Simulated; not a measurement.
## What TiPd (Pm-3m) distorts into

Which phase does TiPd (Pm-3m) fall into along its unstable mode, and how much energy does it gain?

Main program and level: unnamed code; DFT PBEsol, scalar-relativistic, plane waves, PAW; PAW set soft_1.

### 1. Set-up

The structure is cubic, space group Pm-3m (No. 221). Conventional cell: a = 3.132 Å, b = 3.132 Å, c = 3.132 Å, α = 90.00°, β = 90.00°, γ = 90.00°. Nearest to Ti lie 8 Pd at 2.71 Å. Pd has 8 Ti at 2.71 Å nearest. Farther neighbours are not listed.

Structure file:

```cif
data_structure
_symmetry_space_group_name_H-M 'Pm-3m'
_symmetry_Int_Tables_number 221
_cell_length_a 3.1319
_cell_length_b 3.1319
_cell_length_c 3.1319
_cell_angle_alpha 90.000
_cell_angle_beta 90.000
_cell_angle_gamma 90.000
_cell_volume 30.72
loop_
_atom_site_label
_atom_site_type_symbol
_atom_site_symmetry_multiplicity
_atom_site_Wyckoff_symbol
_atom_site_fract_x
_atom_site_fract_y
_atom_site_fract_z
_atom_site_occupancy
Ti1 Ti 1 b 0.50000 0.50000 0.50000 1
Pd1 Pd 1 a 0.00000 0.00000 0.00000 1
```

### 2. Phonons on a q mesh

The cell comes from relaxations at this level that are not shown. Stability and thermal properties need the whole zone. Linear response on a 4×4×4 q mesh gives force constants as far as a supercell of that size would.

File input.yaml:

```yaml
crystal:
  lattice:
    - [3.1319259469, 0.0, 0.0]
    - [0.0, 3.1319259469, 0.0]
    - [0.0, 0.0, 3.1319259469]
  atoms:
    - { symbol: Ti, position: [0.5, 0.5, 0.5] }
    - { symbol: Pd, position: [0.0, 0.0, 0.0] }
kpoints:
  mp_grid: { grid: [16, 16, 16] }
hamiltonian:
  xc: pbesol
  pseudopotentials: { kind: paw, paw: { folder: soft_1 }, xc_functional: pbe }
scf:
  occupations: { method: methfessel_paxton, width: 0.2 }
output:
  eigenvalues: true
phonons:
  method: dfpt
  qmesh: [4, 4, 4]
  temperatures: { t_max: 1000, t_step: 50 }
  qpath:
    path:
      - [[0.0, 0.0, 0.0], [0.0, 0.5, 0.0], [0.5, 0.5, 0.0], [0.0, 0.0, 0.0], [0.5, 0.5, 0.5], [0.0, 0.5, 0.0]]
      - [[0.5, 0.5, 0.5], [0.5, 0.5, 0.0]]
    npoints: 10
```

Launch:

```bash
> dft run input.yaml --threads 4 --pin off --max-ram 10240MiB --backend cpu --events-out ev --progress --plain --runs-dir out
```

Numbers of over 12 decimals in the logs are rounded to 6 here.

The program printed:

```text
Engine: dft, aarch64-unknown-linux-gnu
Pseudopotentials: kind: paw
Pseudopotential: Ti, paw, valence charge 12, recommended cutoff 420 eV (normal), soft_1/Ti.paw
Pseudopotential: Pd, paw, valence charge 18, recommended cutoff 420 eV (normal), soft_1/Pd.paw
Functional definition: PBEsol
  exchange = pbesol_x
  correlation = pbesol_c
Crystal: 2 atoms, lattice volume = 30.721 Å³
Basis set: ecut = 420 eV, 619 PW (Γ), exchange–correlation on 48×48×48 points (8 copies of the dense FFT grid, shifted against one another)
Bands: 19, of which v1, the nominal top of the filled ones, is band 15 counted from 1 (14 counted from 0)
Symmetry: 48 space group operations
k-points: 165 of 4096
Non-local potential: Ti, projectors of the file, l = 0: 3, l = 1: 2, l = 2: 3, l = 3: 1
Non-local potential: Pd, projectors of the file, l = 0: 2, l = 1: 2, l = 2: 2, l = 3: 1
PAW form: soft (Blöchl's): semilocal exchange-correlation on the pseudo side does not see the compensation charge
PAW frozen core: Ti, regenerated for the run's functional, and the local potential with it (the file was generated under x = pbe(κ = 0.804, μ = 0.219515), c = pbe(β = 0.066725))
PAW frozen core: Pd, regenerated for the run's functional, and the local potential with it (the file was generated under x = pbe(κ = 0.804, μ = 0.219515), c = pbe(β = 0.066725))
PAW one-centre angular grid: Ti, 590 points (default); XC on 64 Gauss nodes
PAW one-centre angular grid: Pd, 590 points (default); XC on 64 Gauss nodes
Initial density: superposition of atomic densities (chi_scale 0.1, normalization cell, long waves kept (reshape's long-wave potential 0.00 eV rms))
Initial wavefunctions: pseudopotential atomic-orbital guess
Functional: x = pbesol(κ = 0.804, μ = 0.123457), c = pbesol(β = 0.046)
SCF iter   1: F=—  HF=-9396.319330 eV  |F-HF|=—  |Δ(HF+E_count)|=         —  Δρ=6.30e-1  dr2=2.03e2  ethr=3.10e-3  ⟨swp⟩=5.0  Hψ=27094  notcnv=0
automatic band count: the SCF goes on with 23 bands, as 19 were too few: they end inside the smearing window of the response
preconditioner: auto → none  [metal: Δε(μ)=0.005 eV  Ē_g=7.869 eV  σ=0.200 eV  W_gap=0.02  n_scr=6 (ndim 8)  ℏωp=25.1 eV  f_vac=0.000  D(μ)=5.75/eV (n_scr^D=92)  sad-step TF]
SCF iter   2: F=—  HF=-9389.835323 eV  |F-HF|=—  |Δ(HF+E_count)|=    6.48e0  S|Δr|=    0.00e0  Δρ=5.09e-1  dr2=1.36e2  ethr=3.10e-3  ⟨swp⟩=2.0  Hψ=8390  notcnv=0  defer=194
SCF iter   3: F=—  HF=-9381.666166 eV  |F-HF|=—  |Δ(HF+E_count)|=    8.17e0  S|Δr|=    0.00e0  Δρ=6.41e-2  dr2=6.32e-1  ethr=3.10e-3  ⟨swp⟩=3.4  Hψ=8307  notcnv=0  defer=192
SCF iter   4: F=—  HF=-9381.601742 eV  |F-HF|=—  |Δ(HF+E_count)|=   6.44e-2  S|Δr|=    0.00e0  Δρ=2.71e-2  dr2=2.92e-1  ethr=2.11e-3  ⟨swp⟩=3.0  Hψ=8499  notcnv=0  defer=225
SCF iter   5: F=—  HF=-9381.570008 eV  |F-HF|=—  |Δ(HF+E_count)|=   3.17e-2  S|Δr|=    0.00e0  Δρ=7.72e-3  dr2=3.26e-2  ethr=9.75e-4  ⟨swp⟩=2.0  Hψ=4232  notcnv=0  defer=225
SCF iter   6: F=—  HF=-9381.567053 eV  |F-HF|=—  |Δ(HF+E_count)|=   2.96e-3  S|Δr|=    0.00e0  Δρ=5.08e-3  dr2=1.18e-2  ethr=1.09e-4  ⟨swp⟩=1.1  Hψ=3658  notcnv=0  defer=225
SCF iter   7: F=—  HF=-9381.565683 eV  |F-HF|=—  |Δ(HF+E_count)|=   1.37e-3  S|Δr|=    0.00e0  Δρ=9.58e-4  dr2=4.93e-4  ethr=3.92e-5  ⟨swp⟩=1.0  Hψ=3638  notcnv=0  defer=225
SCF iter   8: F=—  HF=-9381.565625 eV  |F-HF|=—  |Δ(HF+E_count)|=   5.83e-5  S|Δr|=    0.00e0  Δρ=1.67e-4  dr2=1.44e-5  ethr=1.64e-6  ⟨swp⟩=1.3  Hψ=3937  notcnv=0  defer=224
SCF iter   9: F=—  HF=-9381.565628 eV  |F-HF|=—  |Δ(HF+E_count)|=   3.58e-6  S|Δr|=    0.00e0  Δρ=3.80e-5  dr2=7.53e-7  ethr=4.80e-8  ⟨swp⟩=1.2  Hψ=3631  notcnv=0  defer=224
SCF iter  10: F=—  HF=-9381.565627 eV  |F-HF|=—  |Δ(HF+E_count)|=   1.34e-6  S|Δr|=    0.00e0  Δρ=3.39e-7  dr2=4.21e-11  ethr=2.51e-9  ⟨swp⟩=1.5  Hψ=3769  notcnv=0  defer=224
SCF iter  11: F=—  HF=-9381.565627 eV  |F-HF|=—  |Δ(HF+E_count)|=   1.07e-9  S|Δr|=    0.00e0  Δρ=2.84e-7  dr2=3.50e-11  ethr=1.00e-12  ⟨swp⟩=10.7  Hψ=18865  notcnv=0
SCF iter  12: F=-9381.565627 eV  HF=-9381.565627 eV  |F-HF|=1.82e-12  |Δ(HF+E_count)|=  1.82e-12  S|Δr|=    0.00e0  Δρ=9.89e-8  dr2=4.42e-12  ethr=1.00e-12  ⟨swp⟩=3.1  Hψ=12396  notcnv=0
SCF 1 converged in 12 iterations: F = -9381.565627 eV  dr2 = 4.42e-12
  greatest PAW one-centre occupation: 0.999 electrons in one spin orbital (limit 2), on the Pd atom at site 1 (counted from 0), in its partial waves of l = 0
Initial density: read from a saved state, or passed on in memory by an earlier SCF of this step, an earlier step, the calling program or the single point that the run made first
iter 1 solved again at ethr=9.75e-9 eV; its pass at ethr=3.10e-3 eV (dr2=2.93e-6 eV) is discarded
SCF iter   1: F=—  HF=-9381.565627 eV  |F-HF|=—  |Δ(HF+E_count)|=         —  Δρ=2.60e-7  dr2=3.15e-11  ethr=9.75e-9  ⟨swp⟩=2.8  Hψ=21142  notcnv=0
eigensolver tolerance schedule: the retry pair's looser diagonalisation over-reported the residual by 92755.55 of it (diagonalisation noise at 0.41 of the residual, at the tolerance the schedule requests for it); recorded, not acted on — ethr = c·dr2/N_el stays at c = 1.0e-1
preconditioner: auto → none  [metal: Δε(μ)=0.014 eV  Ē_g=4.765 eV  σ=0.200 eV  W_gap=0.06  n_scr=6 (ndim 8)  ℏωp=25.1 eV  f_vac=0.000  D(μ)=3.19/eV (n_scr^D=32)]
SCF iter   2: F=-9381.565627 eV  HF=-9381.565627 eV  |F-HF|=5.46e-12  |Δ(HF+E_count)|=   2.97e-9  S|Δr|=    0.00e0  Δρ=1.13e-7  dr2=4.61e-12  ethr=1.00e-12  ⟨swp⟩=1.7  Hψ=9967  notcnv=0
SCF 2 converged in 2 iterations: F = -9381.565627 eV  dr2 = 4.61e-12
phonons: the bands overlap, so this run is a metal and interpolates without the dipole-dipole term. If the crystal is really an insulator or semiconductor, its LO-TO splitting is missing
NSCF: frozen V_eff on 165 k-points
WARN: eigensolver did not converge in 8 slots of this pass, the one above among them; of largest residual over every band (k=82): 1 band(s) unlocked (lowest unlocked band 22, counted from 0; max residual 6.38e-5 eV among the unlocked bands, 6.38e-5 eV over every band); of lowest unlocked band (k=1): band 22
NSCF: frozen V_eff on 405 k-points
DFPT response loops at q = (0, 0, 0) (fractional): preconditioner auto → Kerker (q_TF=auto, 2.718 Å⁻¹) (partly filled bands, converged f_vac=0.000); β = 1.00, the filter's whole step (`scf.mixing.beta` (0.50) is not read by the response loops under this deck's `scf.mixing.preconditioner`; to damp them name `kerker` or `kerker_dos`, under which they read `scf.mixing.beta`, and type it under 1.00, their step now; both keys bind the ground state too); Broyden in place of MSR1
NSCF: frozen V_eff on 2592 k-points
DFPT response loops at q = (0, 0, 0.25) (fractional): mixed as the last ones told, above
NSCF: frozen V_eff on 1458 k-points
DFPT response loops at q = (0, 0, -0.5) (fractional): mixed as the last ones told, above
NSCF: frozen V_eff on 4608 k-points
DFPT response loops at q = (0, 0.25, 0.25) (fractional): mixed as the last ones told, above
NSCF: frozen V_eff on 2592 k-points
DFPT response loops at q = (0, 0.25, -0.5) (fractional): mixed as the last ones told, above
NSCF: frozen V_eff on 1458 k-points
DFPT response loops at q = (0, -0.5, -0.5) (fractional): mixed as the last ones told, above
NSCF: frozen V_eff on 4352 k-points
DFPT response loops at q = (0.25, 0.25, 0.25) (fractional): mixed as the last ones told, above
NSCF: frozen V_eff on 4608 k-points
DFPT response loops at q = (0.25, 0.25, -0.5) (fractional): mixed as the last ones told, above
NSCF: frozen V_eff on 2592 k-points
DFPT response loops at q = (0.25, -0.5, -0.5) (fractional): mixed as the last ones told, above
NSCF: frozen V_eff on 810 k-points
DFPT response loops at q = (-0.5, -0.5, -0.5) (fractional): mixed as the last ones told, above
SCF converged after 12 iterations
Stability not checked: this state was not tested for a lower state beside it, because cold or Methfessel-Paxton smearing, or corrected tetrahedra, fill the levels in a way that the test cannot read (fill_not_monotonic; see scf.lower_state_search)
Free energy (F): -9381.565627 eV
Harris-Foulkes:  -9381.565627 eV  (|F-HF|=1.82e-12)
Internal energy: -9381.564224 eV  (E = F + TS)
E sigma→0 (E₀):  -9381.565276 eV
Entropy (-TS):   -0.001403 eV (-0.702 meV/atom)
Fermi energy:    17.646558 eV
--- Per-component energies (eV) ---
  E_band       = -310.273111
  E_kinetic    = 729.711608
  E_local      = -2806.277341  (includes V_loc(G=0)·N_el)
  E_nonlocal   = 431.558650
  E_hartree    = 1127.213048
  E_xc         = -254.281186
  E_vxc        = -321.510617  (∫ρ·V_xc dr)
  E_paw        = -4760.988704  (= ΣΔE_a)
  E_vpaw       = -598.181569  (= ΣTr[D̂ρ^β])
  E_aug_tail   = 0.000150  (compensation charges beyond the density's cutoff)
  E_ewald      = -3848.942359
  E_core_change = 0.441910  (= ΣΔE_core)
  E_smearing   = -0.001403  (= −TS)
  E_closure    = -0.000000  (closes the sum)
  Σ components = -9381.565627   (vs F -9381.565627, Δ=0.00e0)
--- Band table (eV; the first three rows and the last of 165) ---
  k-point 0: bands = [... 11 lower, 14.4902, 14.4902, 14.4902, 18.1162, 18.1162, 19.9041, 19.9041, 19.9041, ... 4 higher]
  k-point 1: bands = [... 11 lower, 14.4772, 14.4772, 14.5044, 18.0698, 18.1332, 19.7977, 19.7977, 19.8806, ... 4 higher]
  k-point 2: bands = [... 11 lower, 14.4407, 14.4407, 14.5457, 17.9353, 18.1771, 19.5211, 19.5211, 19.8131, ... 4 higher]
  k-point 164: bands = [... 11 lower, 15.7014, 15.7014, 15.8320, 15.8320, 15.8320, 20.1053, 20.1053, 24.6982, ... 4 higher]
--- Phonons (Γ-DFPT): 2 representative perturbations + reference (Σ response iterations 7) ---
  ASR residual: 1.083e-4 → 0.000e0 eV/Å²; symmetrization residual: 5.378e-7 eV/Å²
  ASR residual per site (eV/Å²): 1.55e-5 1.08e-4
  Γ frequencies (cm⁻¹): 0.00 0.00 0.00 175.25 175.25 175.25
--- Phonons (arbitrary-q DFPT): 10 irreducible q on the 4×4×4 mesh ---
  q = [0.0000, 0.0000, 0.0000] (star 1, of the zone-centre solve; hermiticity 2.88e-7, symmetrization 3.75e-12): -0.00 -0.00 0.00 175.25 175.25 175.25
  q = [0.0000, 0.0000, 0.2500] (star 6, 4 solved perturbations in 4032 linear systems a pass and spin channel, the states on 1296 of 4096 k-point pairs; hermiticity 3.79e-7, symmetrization 7.14e-13): 54.46 54.46 70.66 171.48 171.48 181.88
  q = [0.0000, 0.0000, -0.5000] (star 3, 4 solved perturbations in 2268 linear systems a pass and spin channel, the states on 729 of 4096 k-point pairs; hermiticity 1.90e-13, symmetrization 1.16e-12): 78.08 84.52 84.52 166.84 166.84 242.76
  q = [0.0000, 0.2500, 0.2500] (star 12, 4 solved perturbations in 7056 linear systems a pass and spin channel, the states on 2304 of 4096 k-point pairs; hermiticity 4.48e-7, symmetrization 2.37e-13): -67.04 23.81 66.76 160.76 189.73 190.43
  q = [0.0000, 0.2500, -0.5000] (star 12, 6 solved perturbations on 1296 of 4096 k-point pairs; hermiticity 2.48e-7, symmetrization 5.58e-14): -65.66 -44.35 72.14 160.16 199.64 245.20
  q = [0.0000, -0.5000, -0.5000] (star 3, 4 solved perturbations in 2268 linear systems a pass and spin channel, the states on 729 of 4096 k-point pairs; hermiticity 8.01e-8, symmetrization 3.75e-13): -84.76 -84.76 42.84 158.08 238.28 238.28
  q = [0.2500, 0.2500, 0.2500] (star 8, 2 solved perturbations on 2176 of 4096 k-point pairs; hermiticity 8.55e-7, symmetrization 5.74e-12): -86.62 -23.33 -23.33 181.48 181.48 192.24
  q = [0.2500, 0.2500, -0.5000] (star 12, 4 solved perturbations in 7056 linear systems a pass and spin channel, the states on 2304 of 4096 k-point pairs; hermiticity 1.55e-7, symmetrization 1.52e-12): -74.14 -52.53 64.31 174.87 184.75 237.42
  q = [0.2500, -0.5000, -0.5000] (star 6, 4 solved perturbations in 4032 linear systems a pass and spin channel, the states on 1296 of 4096 k-point pairs; hermiticity 4.29e-7, symmetrization 1.77e-13): -45.38 -45.38 45.10 161.14 228.20 228.20
  q = [-0.5000, -0.5000, -0.5000] (star 1, 2 solved perturbations on 405 of 4096 k-point pairs; hermiticity 7.98e-13, symmetrization 7.42e-12): 50.69 50.69 50.69 210.38 210.38 210.38
  sum rule: each row above includes the acoustic sum rule's correction from the zone centre's row sums; it moved no ω² by more than (0.53 cm⁻¹)²
  mesh force constants: q→R imaginary residual 4.00e-18; ASR residual 1.083e-4 → 0.000e0 eV/Å²; symmetrization residual 2.442e-15 eV/Å²
  interpolated dispersion: 62 rows × 6 modes
  density of states and harmonic sums: on the 20×20×20 q-mesh, interpolated from the force constants of a 4×4×4 supercell (no non-analytic term)
  largest difference from the sums on the solved wave vectors: F 3.47e-2 eV, S 4.48e-5 and C_V 1.04e-5 eV/K
  zero-point energy: 0.040899 eV/cell   skipped modes (ω ≤ 0): 410, of them read as no rigid motion or as one in doubt: 407 (1.523e0 modes/cell left out, lowest -89.90 cm⁻¹)   left out of the sums: 2.54e-1 of the cell's modes: C_V's classical limit lies that fraction below 3 k_B per atom; for a crystal, a wire or a layer, F and S can be off by more, and a phonons.interpolated_qmesh denser along its periods is the remedy for the sampling
```

The job ended after 11 min (4 threads of Arm Neoverse V1, shared host; peak memory 3.7 GiB; 43 min of CPU time).

Numbers from this step:

```yaml
volume_per_atom: 15.36 Å³
gap_on_the_k_mesh: 0 eV
sum_rule_residual_before_enforcement: 1.08e-4 eV/Å²
lowest_frequency_on_the_path: -89.04 cm⁻¹
point_group: m-3m
highest_frequency_on_the_path_or_at_a_solved_wavevector: 245.6 cm⁻¹
highest_optical_mode_at_the_zone_centre_no_lo_to_term: 175.2 cm⁻¹
lowest_optical_zone_centre_mode: 175.2 cm⁻¹
lowest_mode_on_the_q_mesh_acoustic_modes_at_gamma_apart: -86.62 cm⁻¹
```

Frequencies (cm⁻¹) solved at each irreducible wavevector; negative means imaginary. Frequencies by wavevector, by row:

```
q in reciprocal lattice units  star  mode 1  mode 2  mode 3  mode 4  mode 5  mode 6
                        0 0 0     1       0       0       0   175.2   175.2   175.2
                     0 0 0.25     6    54.5    54.5    70.7   171.5   171.5   181.9
                     0 0 -0.5     3    78.1    84.5    84.5   166.8   166.8   242.8
                  0 0.25 0.25    12     -67    23.8    66.8   160.8   189.7   190.4
                  0 0.25 -0.5    12   -65.7   -44.4    72.1   160.2   199.6   245.2
                  0 -0.5 -0.5     3   -84.8   -84.8    42.8   158.1   238.3   238.3
               0.25 0.25 0.25     8   -86.6   -23.3   -23.3   181.5   181.5   192.2
               0.25 0.25 -0.5    12   -74.1   -52.5    64.3   174.9   184.8   237.4
               0.25 -0.5 -0.5     6   -45.4   -45.4    45.1   161.1   228.2   228.2
               -0.5 -0.5 -0.5     1    50.7    50.7    50.7   210.4   210.4   210.4
```

Interpolated from a 4×4×4 q mesh. Phonon branches along the path, in cm⁻¹:

```
    point  branch 1  branch 2  branch 3  branch 4  branch 5  branch 6
        Γ         0         0         0       175       175       175
  halfway        54        54        71       172       172       182
        X        78        84        84       167       167       243
  halfway       -66       -44        72       160       200       245
        M       -85       -85        43       158       238       238
  halfway       -67        24        67       161       190       190
        Γ         0         0         0       175       175       175
  halfway       -87       -23       -23       182       182       192
        R        51        51        51       210       210       210
  halfway       -74       -52        64       175       185       237
        X        78        84        84       167       167       243
jump to R        51        51        51       210       210       210
  halfway       -45       -45        45       161       228       228
        M       -85       -85        43       158       238       238
```

The phonon branches as a text plot (rows in cm⁻¹):

```
    239 |      ***********                          ******    ***
    225 |            **  **                      ***       ***
    211 |     *     *     ***               *****         *
    197 |    *             ***          ****     **
    183 |   *     **         ***       **          ****    *
    169 |**********           **********            ******  *
    155 |          *********** *    *                        ****
    141 |
    127 |
    113 |
     99 |
     85 |      ****            *                       ***
     71 |   ****** **     *****     ***              ** **
     57 |  ***    *  **  *    * *             *******  *
     43 |              **      *   *       ***  *         *******
     30 | **                 *  **               *    **   *
     16 |**       **             *       **      *
      2 |                         *
    -12 |                        * *
    -26 |                           *   *                   *
    -40 |                       *    ***    *     *  *       *
    -54 |          *       ** **       *           ** *
    -68 |           **    ****             *       ***        *
    -82 |           ******              ***                    **
         Γ      X      M          Γ            R        X|R     M
```

Symmetry leaves 10 wavevectors to solve. The lowest mode among them, the acoustic zeros apart, lies at q = (0.25, 0.25, 0.25) and is imaginary, 86.6i cm⁻¹, so the energy falls along it.

### 3. The mode frozen in, largest atomic shift 0 Å

The mode followed lies at q = (0, -0.5, -0.5) with frequency 84.8i cm⁻¹ and is 2-fold degenerate, one of the unstable modes though not the softest. At small amplitude the distorted cell has space group no. 51 by a symmetry search on the positions. The undistorted cell that holds it gives the zero of energy on the same k mesh.

System of this step: TiPd. Symmetry: Pm-3m, No. 221, cubic system. The conventional cell has a = 3.132 Å, b = 3.132 Å, c = 3.132 Å, α = 90.00°, β = 90.00°, γ = 90.00°. Ti has 8 Pd at 2.71 Å nearest. Pd has 8 Ti at 2.71 Å nearest. Farther neighbours are not listed.

input.yaml, the sections that differ from step 2:

```yaml
crystal:
  lattice:
    - [-3.1319259469, 0.0, 0.0]
    - [0.0, -3.1319259469, -3.1319259469]
    - [0.0, -3.1319259469, 3.1319259469]
  atoms:
    - { symbol: Ti, position: [0.5, 0.0, 0.5] }
    - { symbol: Ti, position: [0.5, 0.5, 0.0] }
    - { symbol: Pd, position: [1.0, 0.5, 0.5] }
    - { symbol: Pd, position: [1.0, 0.0, 0.0] }
kpoints:
  mp_grid: { grid: [14, 10, 10] }
output:
  forces: true
  stress: true
  eigenvalues: true
# hamiltonian, scf: as in step 2
# phonons: removed
```

The program printed:

```text
[...]
Crystal: 4 atoms, lattice volume = 61.442 Å³
Basis set: ecut = 420 eV, 1195 PW (Γ), exchange–correlation on 48×60×60 points (8 copies of the dense FFT grid, shifted against one another)
Bands: 36, of which v1, the nominal top of the filled ones, is band 30 counted from 1 (29 counted from 0)
Symmetry: 32 space group operations
[...]
k-points: 168 of 1400
[...]
k-point 0: bands = [... 26 lower, 15.6517, 16.9016, 18.1026, 18.1026, 18.1173, 18.1176, 18.5685, 19.9063, ... 8 higher]
  k-point 1: bands = [... 26 lower, 15.4707, 16.7156, 17.9396, 18.0797, 18.1197, 18.1510, 18.5464, 19.7474, ... 8 higher]
  k-point 2: bands = [... 26 lower, 15.0337, 16.1371, 17.7304, 17.9856, 18.1267, 18.2197, 18.4148, 19.3681, ... 8 higher]
  k-point 167: bands = [... 26 lower, 16.9022, 16.9022, 18.1010, 18.1010, 18.1034, 18.1034, 18.5680, 18.5680, ... 8 higher]
[key lines of the parts left out:]
SCF converged after 11 iterations
Free energy (F): -18763.133391 eV
Fermi energy:    17.652793 eV
P = ⅓ Tr σ = -0.0481 GPa (-0.481 kbar)
```

Wall time 7.5 s (4 threads); peak memory 0.58 GiB.

This step gave:

| Quantity | Value |
| --- | --- |
| pressure | -0.04811 GPa |
| energy from the undistorted cell | 0 meV/atom |

The run ends at a pressure of -0.05 GPa.

(Continued in part 2 of 3.)

[Logs are printed without paths, hosts, clocks, repeated set-up lines and the standing remarks that a program may print on its own settings, such as how far it seeks lower states.]

[Hosts, paths, dates, database ids (printed as entryN), source tags and the programs' standing remarks are cut or masked in the printed files.]
